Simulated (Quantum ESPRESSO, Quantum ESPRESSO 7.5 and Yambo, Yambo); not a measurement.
**WSeS (2H monolayer (Janus)): G0W0 with Yambo, start to end**

How does a plane-wave GW calculation on WSeS (2H monolayer (Janus)) run from the first input to the gap?

Calculated with Quantum ESPRESSO 7.5 and Yambo 5.3.0; PBE and many-body steps on it, plane waves.

**The experiments to reproduce.**

- Gap 1.84 eV: optical gap, neutral exciton emission from PL; photoluminescence; 300 K; monolayer (non-encapsulated monolayer on SiO2/Si) (“The Defects Genome of 2D Janus Transition Metal Dichalcogenides”, 2024, arxiv:2403.06165).

Most raw output is cut from this account.

## (1) Starting point

The cell holds 3 atoms: 1 W, 1 S and 1 Se. Its edges and angles: a = 3.253 Å, b = 3.253 Å, c = 16.000 Å, α = 90.0°, β = 90.0°, γ = 120.0°. Vacuum lies along c.

The structure was relaxed with PBE. The runs that relaxed it are not among those shown. Spin-orbit coupling is left out unless a step names it.

## (2) Ground state

This step: Quantum ESPRESSO 7.5; DFT, PBE, plane waves, norm-conserving pseudopotentials.

The ground-state density comes first.

Contents of pw.in:

```
&control
  calculation = 'scf'
  prefix = 'x'
  outdir = 'o'
  pseudo_dir = 'pseudo'
/
&system
  ibrav = 0
  nat = 3
  ntyp = 3
  ecutwfc = 104.0
  nbnd = 27
  force_symmorphic = .true.
/
&electrons
  conv_thr = 1e-10
  electron_maxstep = 80
  mixing_beta = 0.5
/
ATOMIC_SPECIES
  W 183.84 W.upf
  S 32.06 S.upf
  Se 78.971 Se.upf
CELL_PARAMETERS angstrom
  3.2527571204 -0.0000000001 0.0000000000
  -1.6263785601 2.8169702987 0.0000000000
  0.0000000000 0.0000000000 16.0000000000
ATOMIC_POSITIONS crystal
  W 0.3333333333 0.6666666667 0.5036943760
  S 0.6666666667 0.3333333333 0.5997470333
  Se 0.6666666667 0.3333333333 0.3965585907
K_POINTS automatic
  12 12 1 0 0 0
```

On the command line:

```console
$ OMP_NUM_THREADS=1 mpirun -n 8 pw.x -nk 8 -in pw.in > pw.out
```

The job ended after 29 s (8 MPI ranks of Arm Neoverse V2, shared host; peak memory 1.4 GiB; 3.7 min of CPU time).

This step gave:

```yaml
total_energy: -11571.0337 eV
gap: 1.695 eV
k_of_the_valence_top: 0.3333, 0.3333, 0
k_of_the_conduction_bottom: 0.3333, 0.3333, 0
least_direct_gap: 1.695 eV
```

The gap is direct, at (0.333, 0.333, 0.000).

## (3) Bands along the symmetry lines

Levels along a band path, at the cheap level, show where the edges lie and whether the meshes to come will hold them.

Contents of pw.in:

```
&control
  calculation = 'bands'
  prefix = 'x'
  outdir = 'o'
  pseudo_dir = 'pseudo'
/
&system
  ibrav = 0
  nat = 3
  ntyp = 3
  ecutwfc = 104.0
  nbnd = 28
  force_symmorphic = .true.
/
&electrons
  conv_thr = 1e-9
  electron_maxstep = 80
  diago_full_acc = .true.
  diago_thr_init = 5e-6
/
ATOMIC_SPECIES
  W 183.84 W.upf
  S 32.06 S.upf
  Se 78.971 Se.upf
CELL_PARAMETERS angstrom
  3.2527571204 -0.0000000001 0.0000000000
  -1.6263785601 2.8169702987 0.0000000000
  0.0000000000 0.0000000000 16.0000000000
ATOMIC_POSITIONS crystal
  W 0.3333333333 0.6666666667 0.5036943760
  S 0.6666666667 0.3333333333 0.5997470333
  Se 0.6666666667 0.3333333333 0.3965585907
K_POINTS crystal
  25
  0.00000000 0.00000000 0.00000000 1
  0.06250000 0.00000000 0.00000000 1
  0.12500000 0.00000000 0.00000000 1
  0.18750000 0.00000000 0.00000000 1
  0.25000000 0.00000000 0.00000000 1
  0.31250000 0.00000000 0.00000000 1
  0.37500000 0.00000000 0.00000000 1
  0.43750000 0.00000000 0.00000000 1
  0.50000000 0.00000000 0.00000000 1
  0.47916667 0.04166667 0.00000000 1
  0.45833333 0.08333333 0.00000000 1
  0.43750000 0.12500000 0.00000000 1
  0.41666666 0.16666666 0.00000000 1
  0.39583333 0.20833333 0.00000000 1
  0.37500000 0.25000000 0.00000000 1
  0.35416666 0.29166666 0.00000000 1
  0.33333333 0.33333333 0.00000000 1
  0.29166666 0.29166666 0.00000000 1
  0.25000000 0.25000000 0.00000000 1
  0.20833333 0.20833333 0.00000000 1
  0.16666666 0.16666666 0.00000000 1
  0.12500000 0.12500000 0.00000000 1
  0.08333333 0.08333333 0.00000000 1
  0.04166667 0.04166667 0.00000000 1
  0.00000000 0.00000000 0.00000000 1
```

The job ended after 12 s (8 MPI ranks; peak memory 1.1 GiB).

This step gave:

| Item | Value |
| --- | --- |
| gap | 1.695 eV |
| k of the valence top | 0.3333, 0.3333, 0 |
| k of the conduction bottom | 0.3333, 0.3333, 0 |
| least direct gap | 1.695 eV |

The gap is 1.695 eV, as in the run before at this level.

Electronic bands along the path, in eV, zero at the top of the highest filled band:

| point | band 19 | band 20 | band 21 | band 22 | band 23 | band 24 | band 25 | band 26 |
| --- | --- | --- | --- | --- | --- | --- | --- | --- |
| Γ | -2.21 | -1.27 | -1.27 | -0.07 | 2.90 | 2.90 | 3.13 | 3.13 |
| halfway | -2.59 | -1.71 | -1.61 | -0.79 | 2.06 | 2.48 | 3.05 | 4.00 |
| M | -3.19 | -2.12 | -1.03 | -0.90 | 2.61 | 2.95 | 3.82 | 4.53 |
| halfway | -3.34 | -2.70 | -2.12 | -0.36 | 2.31 | 3.23 | 3.63 | 4.44 |
| K | -3.78 | -3.24 | -2.32 | 0.00 | 1.70 | 3.10 | 3.74 | 5.17 |
| halfway | -3.27 | -2.07 | -1.42 | -0.70 | 1.82 | 2.57 | 2.89 | 4.35 |
| Γ | -2.21 | -1.27 | -1.27 | -0.07 | 2.90 | 2.90 | 3.13 | 3.13 |

## (4) Empty states on the mesh, 6×6×1 mesh, 90 bands

The sums over transitions need many empty states on a uniform mesh; this step solves for them.

Contents of pw.in:

```
&control
  calculation = 'nscf'
  prefix = 'x'
  outdir = 'o'
  pseudo_dir = 'pseudo'
/
&system
  ibrav = 0
  nat = 3
  ntyp = 3
  ecutwfc = 104.0
  nbnd = 90
  force_symmorphic = .true.
/
&electrons
  conv_thr = 1e-9
  electron_maxstep = 80
  diago_full_acc = .true.
  diago_thr_init = 5e-6
/
ATOMIC_SPECIES
  W 183.84 W.upf
  S 32.06 S.upf
  Se 78.971 Se.upf
CELL_PARAMETERS angstrom
  3.2527571204 -0.0000000001 0.0000000000
  -1.6263785601 2.8169702987 0.0000000000
  0.0000000000 0.0000000000 16.0000000000
ATOMIC_POSITIONS crystal
  W 0.3333333333 0.6666666667 0.5036943760
  S 0.6666666667 0.3333333333 0.5997470333
  Se 0.6666666667 0.3333333333 0.3965585907
K_POINTS automatic
  6 6 1 0 0 0
```

On the command line:

```console
$ OMP_NUM_THREADS=1 mpirun -n 8 pw.x -nk 4 -in pw.in > pw.out
```

Run time: 18 s. Hardware: 8 MPI ranks; peak memory 1.1 GiB; 2.3 min of CPU time.

This step gave:

| Quantity | Value |
| --- | --- |
| gap | 1.695 eV |
| k of the valence top | 0.3333, 0.3333, 0 |
| k of the conduction bottom | 0.3333, 0.3333, 0 |
| least direct gap | 1.695 eV |
| k points computed | 7 |
| lowest point of the top converged band, above the valence top | 31.41 eV |

On this mesh the gap is 1.695 eV.

## (5) Conversion and set-up

This step: Yambo 5.3.0; conversion and set-up on PBE, plane waves, norm-conserving pseudopotentials.

The states are converted to the many-body program's format and the q mesh is built.

On the command line:

```console
$ (cd o/x.save; p2y > p2y.log; mv SAVE ../..); yambo > setup.log
```

## (6) Screening and self-energy, 6×6×1 mesh, 90 bands, screening to 108.8 eV

Now the one-shot GW correction: screening in the RPA, then the self-energy of the levels asked for.

This step: G0W0 on PBE, plane waves, norm-conserving pseudopotentials.

Contents of gw1.in:

```
HF_and_locXC
gw0
dyson
ppa
em1d
rim_cut
rim_w
RandQpts= 3000000
RandGvec= 100 RL
CUTGeo= "slab z"
RandGvecW= 9 RL
EXXRLvcs= 104 Ry
VXCRLvcs= 416 Ry
Chimod= "HARTREE"
% BndsRnXp
 1 | 90 |
%
NGsBlkXp= 8 Ry
% LongDrXp
 1 | 1 | 0 |
%
% GbndRnge
 1 | 90 |
%
DysSolver= "n"
ExtendOut
PPAPntXp= 27.21138 eV
% QPkrange
 7 | 7 | 21 | 24 |
 1 | 1 | 21 | 24 |
%
```

On the command line:

```console
$ OMP_NUM_THREADS=2 mpirun -n 4 yambo -F gw1.in -J gw1 -C gw1 > gw1.log
```

This step gave:

```
G0W0 gap on the points computed              : 2.668 eV
starting gap on the mesh                     : 1.695 eV
k of the valence top                         : 0.3333, 0.3333, 0
k of the conduction bottom                   : 0.3333, 0.3333, 0
least direct G0W0 gap on the computed points : 2.668 eV
Z at the valence top                         : 0.7541
Z at the conduction bottom                   : 0.7509
```

The gap on the mesh goes from 1.70 eV to 2.67 eV, a correction of +0.97 eV.

Limits: finite bands, cutoff and mesh; no spin-orbit coupling. v1 is the top filled band, c1 the lowest empty one. The levels before and after the correction (eV, zero at the valence-band top of each column):

|  | conduction bottom | valence top |
| --- | --- | --- |
| Kohn-Sham | 1.70 | 0.00 |
| G0W0 | 2.67 | 0.00 |

|  | level | energy (eV) |
| --- | --- | --- |
| Kohn-Sham | (0.333 0.333 0) v2 | -2.315 |
| Kohn-Sham | (0.333 0.333 0) v1 | 0.000 |
| Kohn-Sham | (0.333 0.333 0) c1 | 1.695 |
| Kohn-Sham | (0.333 0.333 0) c2 | 3.098 |
| G0W0 | (0.333 0.333 0) v2 | -2.829 |
| G0W0 | (0.333 0.333 0) v1 | 0.000 |
| G0W0 | (0.333 0.333 0) c1 | 2.668 |
| G0W0 | (0.333 0.333 0) c2 | 3.983 |

## (7) Where the time went

Times are wall times on the hardware named with each run, good to a factor of about two.

| step | time | memory (GiB) |
| --- | --- | --- |
| ground state | 29 s | 1.4 |
| bands along the symmetry lines | 12 s | 1.1 |
| empty states on the mesh | 18 s | 1.1 |

## (8) What came out

| Item | Value |
| --- | --- |
| PBE gap | 1.70 eV, direct |
| G0W0 gap on the mesh | 2.67 eV |
| GW settings | 6×6×1 mesh, 90 bands, screening to 108.8 eV, Godby-Needs plasmon pole |
| known limits | not at the basis limit; no spin-orbit coupling |

**Reading.** G0W0 moves the gap on the mesh from 1.70 eV to 2.67 eV (+0.97 eV), with Z of 0.75 and 0.75 at the edges. Only 2 of the mesh's irreducible points were corrected, so a valley elsewhere could overtake. The dearest step here is «screening and self-energy». Against experiment, by G0W0@PBE: the direct gap of 2.67 eV lies +0.83 eV from the measured 1.84 eV (exciton, 300 K, 2024). An exciton line or allowed optical edge lies below the quasiparticle gap by the binding energy; a forbidden edge can push the onset above it. The computed sheet is free-standing; a substrate or cover screens it further and lowers both gap and binding, while the exciton line moves little. The calculation has static nuclei and no excitons; a measured gap holds zero-point and thermal motion, which mostly lowers it. A miss this large is more than these effects usually give: the weak screening of a free sheet binds excitons tightly, and optical edges lie far under the quasiparticle gap. With atoms this heavy the missing spin-orbit coupling can matter too. Bands and cutoff are finite, so the gap is not at the basis limit. The miss can reach some tenths of an eV and take either sign; the mesh is an error of its own. In the G0W0 run levels were corrected at 2 k points alone, so a gap called «on the mesh» is the least over those, and an edge elsewhere would be missed.

[Paths, hosts, dates, memory and timing lines, banners, echoed tables and standing remarks are left out of the program output.]

[Logs are printed without paths, hosts, clocks, repeated set-up lines and the standing remarks that a program may print on its own settings, such as how far it seeks lower states.]

[Runs of the session that timed out or met a known fault of the program may be left out.]

[Hosts, paths, dates, database ids (printed as entryN), source tags and the programs' standing remarks are cut or masked in the printed files.]
